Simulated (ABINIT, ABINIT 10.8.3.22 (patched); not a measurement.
## A GW run on BAs (F-43m) in ABINIT, with inputs changed

What do changed inputs do to GW on BAs (F-43m)?

Method: LDA and many-body steps on it, plane waves, in ABINIT 10.8.3.22 (patched build).

Most raw output is cut from this account.

## (1) The starting structure

It takes space group F-43m (No. 216, cubic). Conventional cell: a = 4.777 Å, b = 4.777 Å, c = 4.777 Å, α = 90.00°, β = 90.00°, γ = 90.00°. Nearest to B lie 4 As at 2.07 Å. As has 4 B at 2.07 Å nearest. Farther neighbours are not listed.

The cell and positions come from the Crystallography Open Database and are kept as given unless a step says otherwise.

## (2) Screening, 4×4×4 mesh, 25 bands, screening to 108.8 eV

This step: ABINIT 10.8.3.22 (patched build); RPA screening on LDA, plane waves, norm-conserving pseudopotentials.

The RPA dielectric matrix is built and inverted for each q.

run.abi reads:

```
acell 3*1.0 Angstrom
rprim 
  -0.000000000000 2.388500000000 2.388500000000
  2.388500000000 -0.000000000000 2.388500000000
  2.388500000000 2.388500000000 -0.000000000000
ntypat 2
znucl 5 33
natom 2
typat 1 2
xred 
  0.000000000000 0.000000000000 0.000000000000
  0.250000000000 0.250000000000 0.250000000000
pp_dirpath "pseudos"
pseudos "B.upf, As.upf"
ecut 34
ngkpt 4 4 4
nshiftk 1
shiftk 0 0 0
kptopt 1
chksymbreak 0
istwfk *1
occopt 1
irdwfk 1
optdriver 3
nband 25
ecuteps 4
inclvkb 2
awtr 1
symchi 1
indata_prefix "in"
outdata_prefix "out"
tmpdata_prefix "tmp"
```

The run is started by

```
$ abinit run.abi > log
```

Run time: 6.5 s. Hardware: 1 MPI rank of Arm Neoverse V1, shared host; peak memory 0.11 GiB.

Numbers from this step:

- ε∞ with local fields, on this mesh, along the program's q direction: 14.07
- the same without local fields: 15.44
- plasma frequency: 30.18 eV
- plane waves in the screening matrix: 65

Local fields lower ε∞ by 9 %. On a Γ-centred mesh this coarse the value itself is usually too large, while a short band sum pulls it down.

## (3) Base

The self-energy is evaluated for the states that the input lists, and the levels follow from it, in one-shot runs by the linearised quasiparticle equation.

This step: G0W0 on LDA, plane waves, norm-conserving pseudopotentials.

run.abi, as its differences from that of step 2:

```diff
@@ -23,8 +23,17 @@
 irdwfk 1
-optdriver 3
+optdriver 4
 nband 25
+gwcalctyp 0
+ecutsigx 34
+symsigma 1
+nkptgw 2
+kptgw 
+  0.0000000000 0.0000000000 0.0000000000
+  0.5000000000 0.5000000000 0.0000000000
+bdgw 
+  7 12
+  8 11
 ecuteps 4
-inclvkb 2
-awtr 1
-symchi 1
+irdscr 1
+ppmodel 1
 indata_prefix "in"
```

The run is started by

```
$ abinit run.abi > log
```

The job ended after 3.2 s (1 MPI rank; peak memory 0.13 GiB).

Numbers from this step:

```yaml
g0w0_gap_on_the_points_computed: 2.241 eV
starting_gap_on_the_mesh: 1.352 eV
k_of_the_valence_top: 0, 0, 0
k_of_the_conduction_bottom: 0.5, 0.5, 0
z_at_the_valence_top: 0.809
z_at_the_conduction_bottom: 0.822
least_direct_g0w0_gap_on_the_computed_points: 4.132 eV
```

The gap on the mesh goes from 1.35 eV to 2.24 eV, a correction of +0.89 eV.

## (4) Smaller part of the screening matrix

run.abi, as its differences from that of step 3:

```diff
@@ -35,3 +35,3 @@
   8 11
-ecuteps 4
+ecuteps 1
 irdscr 1
```

The run is started by

```
$ abinit run.abi > log
```

The job ended after 2.6 s (1 MPI rank; peak memory 0.13 GiB).

This step gave:

* G0W0 gap on the points computed: 2.076 eV
* starting gap on the mesh: 1.352 eV
* k of the valence top: 0, 0, 0
* k of the conduction bottom: 0.5, 0.5, 0
* Z at the valence top: 0.818
* Z at the conduction bottom: 0.827
* least direct G0W0 gap on the computed points: 4.007 eV

## (5) Fewer bands in the self-energy

run.abi, as its differences from that of step 4:

```diff
@@ -24,3 +24,3 @@
 optdriver 4
-nband 25
+nband 23
 gwcalctyp 0
@@ -35,3 +35,3 @@
   8 11
-ecuteps 1
+ecuteps 4
 irdscr 1
```

The run is started by

```
$ abinit run.abi > log
```

The job ended after 3.1 s (1 MPI rank; peak memory 0.13 GiB).

Numbers from this step:

* G0W0 gap on the points computed: 2.230 eV
* starting gap on the mesh: 1.352 eV
* k of the valence top: 0, 0, 0
* k of the conduction bottom: 0.5, 0.5, 0
* Z at the valence top: 0.81
* Z at the conduction bottom: 0.823
* least direct G0W0 gap on the computed points: 4.128 eV

## (6) Exchange cutoff

run.abi, as its differences from that of step 5:

```diff
@@ -24,5 +24,5 @@
 optdriver 4
-nband 23
+nband 25
 gwcalctyp 0
-ecutsigx 34
+ecutsigx 68
 symsigma 1
```

The run is started by

```
$ abinit run.abi > log
```

Elapsed: 4 s, on 1 MPI rank; peak memory 0.22 GiB.

This step gave:

```
G0W0 gap on the points computed              : 2.238 eV
starting gap on the mesh                     : 1.352 eV
k of the valence top                         : 0, 0, 0
k of the conduction bottom                   : 0.5, 0.5, 0
Z at the valence top                         : 0.809
Z at the conduction bottom                   : 0.822
least direct G0W0 gap on the computed points : 4.132 eV
```

## (7) Broadening of the poles

run.abi, as its differences from that of step 6:

```diff
@@ -26,3 +26,3 @@
 gwcalctyp 0
-ecutsigx 68
+ecutsigx 34
 symsigma 1
@@ -38,2 +38,3 @@
 ppmodel 1
+zcut 1.0 eV
 indata_prefix "in"
```

The run is started by

```
$ abinit run.abi > log
```

Run time: 3.2 s. Hardware: 1 MPI rank; peak memory 0.13 GiB.

Numbers from this step:

```yaml
g0w0_gap_on_the_points_computed: 2.241 eV
starting_gap_on_the_mesh: 1.352 eV
k_of_the_valence_top: 0, 0, 0
k_of_the_conduction_bottom: 0.5, 0.5, 0
least_direct_g0w0_gap_on_the_computed_points: 4.132 eV
```

Against G0W0 in ABINIT (4×4×4 mesh, 25 bands, screening to 108.8 eV, Godby-Needs plasmon pole), the gap moves by +0.000 eV.

## (8) More bands than the file holds

run.abi, as its differences from that of step 7:

```diff
@@ -24,3 +24,3 @@
 optdriver 4
-nband 25
+nband 75
 gwcalctyp 0
@@ -38,3 +38,2 @@
 ppmodel 1
-zcut 1.0 eV
 indata_prefix "in"
```

The run is started by

```
$ abinit run.abi > log
```

Elapsed: 1.5 s, on 1 MPI rank; peak memory 0.05 GiB.

The run stopped with an error after 1.5 s.

The program's words: Number of bands stored WFK file is less than required. WFK mband: 29, self-energy nband: 75

The fault put into this input: more bands than the file holds.

## (9) Contour deformation on a plasmon-pole file

run.abi, as its differences from that of step 8:

```diff
@@ -24,4 +24,4 @@
 optdriver 4
-nband 75
-gwcalctyp 0
+nband 25
+gwcalctyp 2
 ecutsigx 34
@@ -37,3 +37,2 @@
 irdscr 1
-ppmodel 1
 indata_prefix "in"
```

The run is started by

```
$ abinit run.abi > log
```

It took 2.4 s on 1 MPI rank; peak memory 0.13 GiB.

The run stopped with an error after 2.4 s.

The fault put into this input: contour deformation on a plasmon-pole file.

## (10) Side by side

Times are wall times on 1 MPI rank of Arm Neoverse V1, shared host, good to a factor of about two. A run's time includes the screening step that it read.

```
                                 run   mesh  bands  screening cutoff (eV)  DFT gap (eV)  gap on the mesh (eV)  direct (eV)  ε∞ used   time
                                base  4×4×4     25                  108.8         1.352                 2.241        4.132    14.07  9.7 s
smaller part of the screening matrix  4×4×4     25                   27.2         1.352                 2.076        4.007    14.07  9.1 s
      fewer bands in the self-energy  4×4×4     23                  108.8         1.352                 2.230        4.128    14.07  9.6 s
                     exchange cutoff  4×4×4     25                  108.8         1.352                 2.238        4.132    14.07   10 s
             broadening of the poles  4×4×4     25                  108.8         1.352                 2.241        4.132    14.07  9.7 s
```

## (11) Results

```yaml
base: 2.241 eV
smaller_part_of_the_screening_matrix: 2.076 eV
fewer_bands_in_the_self_energy: 2.230 eV
exchange_cutoff: 2.238 eV
broadening_of_the_poles: 2.241 eV
known_limits: not at the basis limit; exchange with frozen shells missing; no spin-orbit coupling; coarse k mesh
```

Smaller part of the screening matrix: −0.165 eV against base (keys changed: ecuteps). Fewer bands in the self-energy: −0.011 eV against base (keys changed: nband). Exchange cutoff: −0.003 eV against base (keys changed: ecutsigx). Broadening of the poles: no change against base (keys changed: zcut). Bands and cutoff are finite, so the gap is not at the basis limit. The miss can reach some tenths of an eV and take either sign; the mesh is an error of its own. In the G0W0 runs levels were corrected at 2 k points alone, so a gap called «on the mesh» is the least over those, and an edge elsewhere would be missed. The 4×4×4 mesh is coarse for this cell, which bears on the long-range parts of exchange and screening. The norm-conserving file of at least one element keeps a d shell over frozen s and p shells of the same row. Exchange with those shells is missing from the self-energy, an error of 0.3 to 0.9 eV in cases checked, whose sign depends on which edge lies on those atoms. The many-body steps are scalar-relativistic: spin-orbit coupling is not in them.

[Paths, hosts, dates, memory and timing lines, banners, echoed tables and standing remarks are left out of the program output.]

[Logs are printed without paths, hosts, clocks, repeated set-up lines and the standing remarks that a program may print on its own settings, such as how far it seeks lower states.]

[Runs of the session that timed out or met a known fault of the program may be left out.]

[Hosts, paths, dates, database ids (printed as entryN), source tags and the programs' standing remarks are cut or masked in the printed files.]

[G0W0 gaps are taken among the corrected bands and points alone; a level outside them can change the order at an edge.]

[Where the unnamed code stands beside ABINIT at settings called matched, ABINIT's density can come from a denser mesh and the files from another edition; pairs whose starting gaps differed by over 0.03 eV were left out, so agreement reads better than it is.]
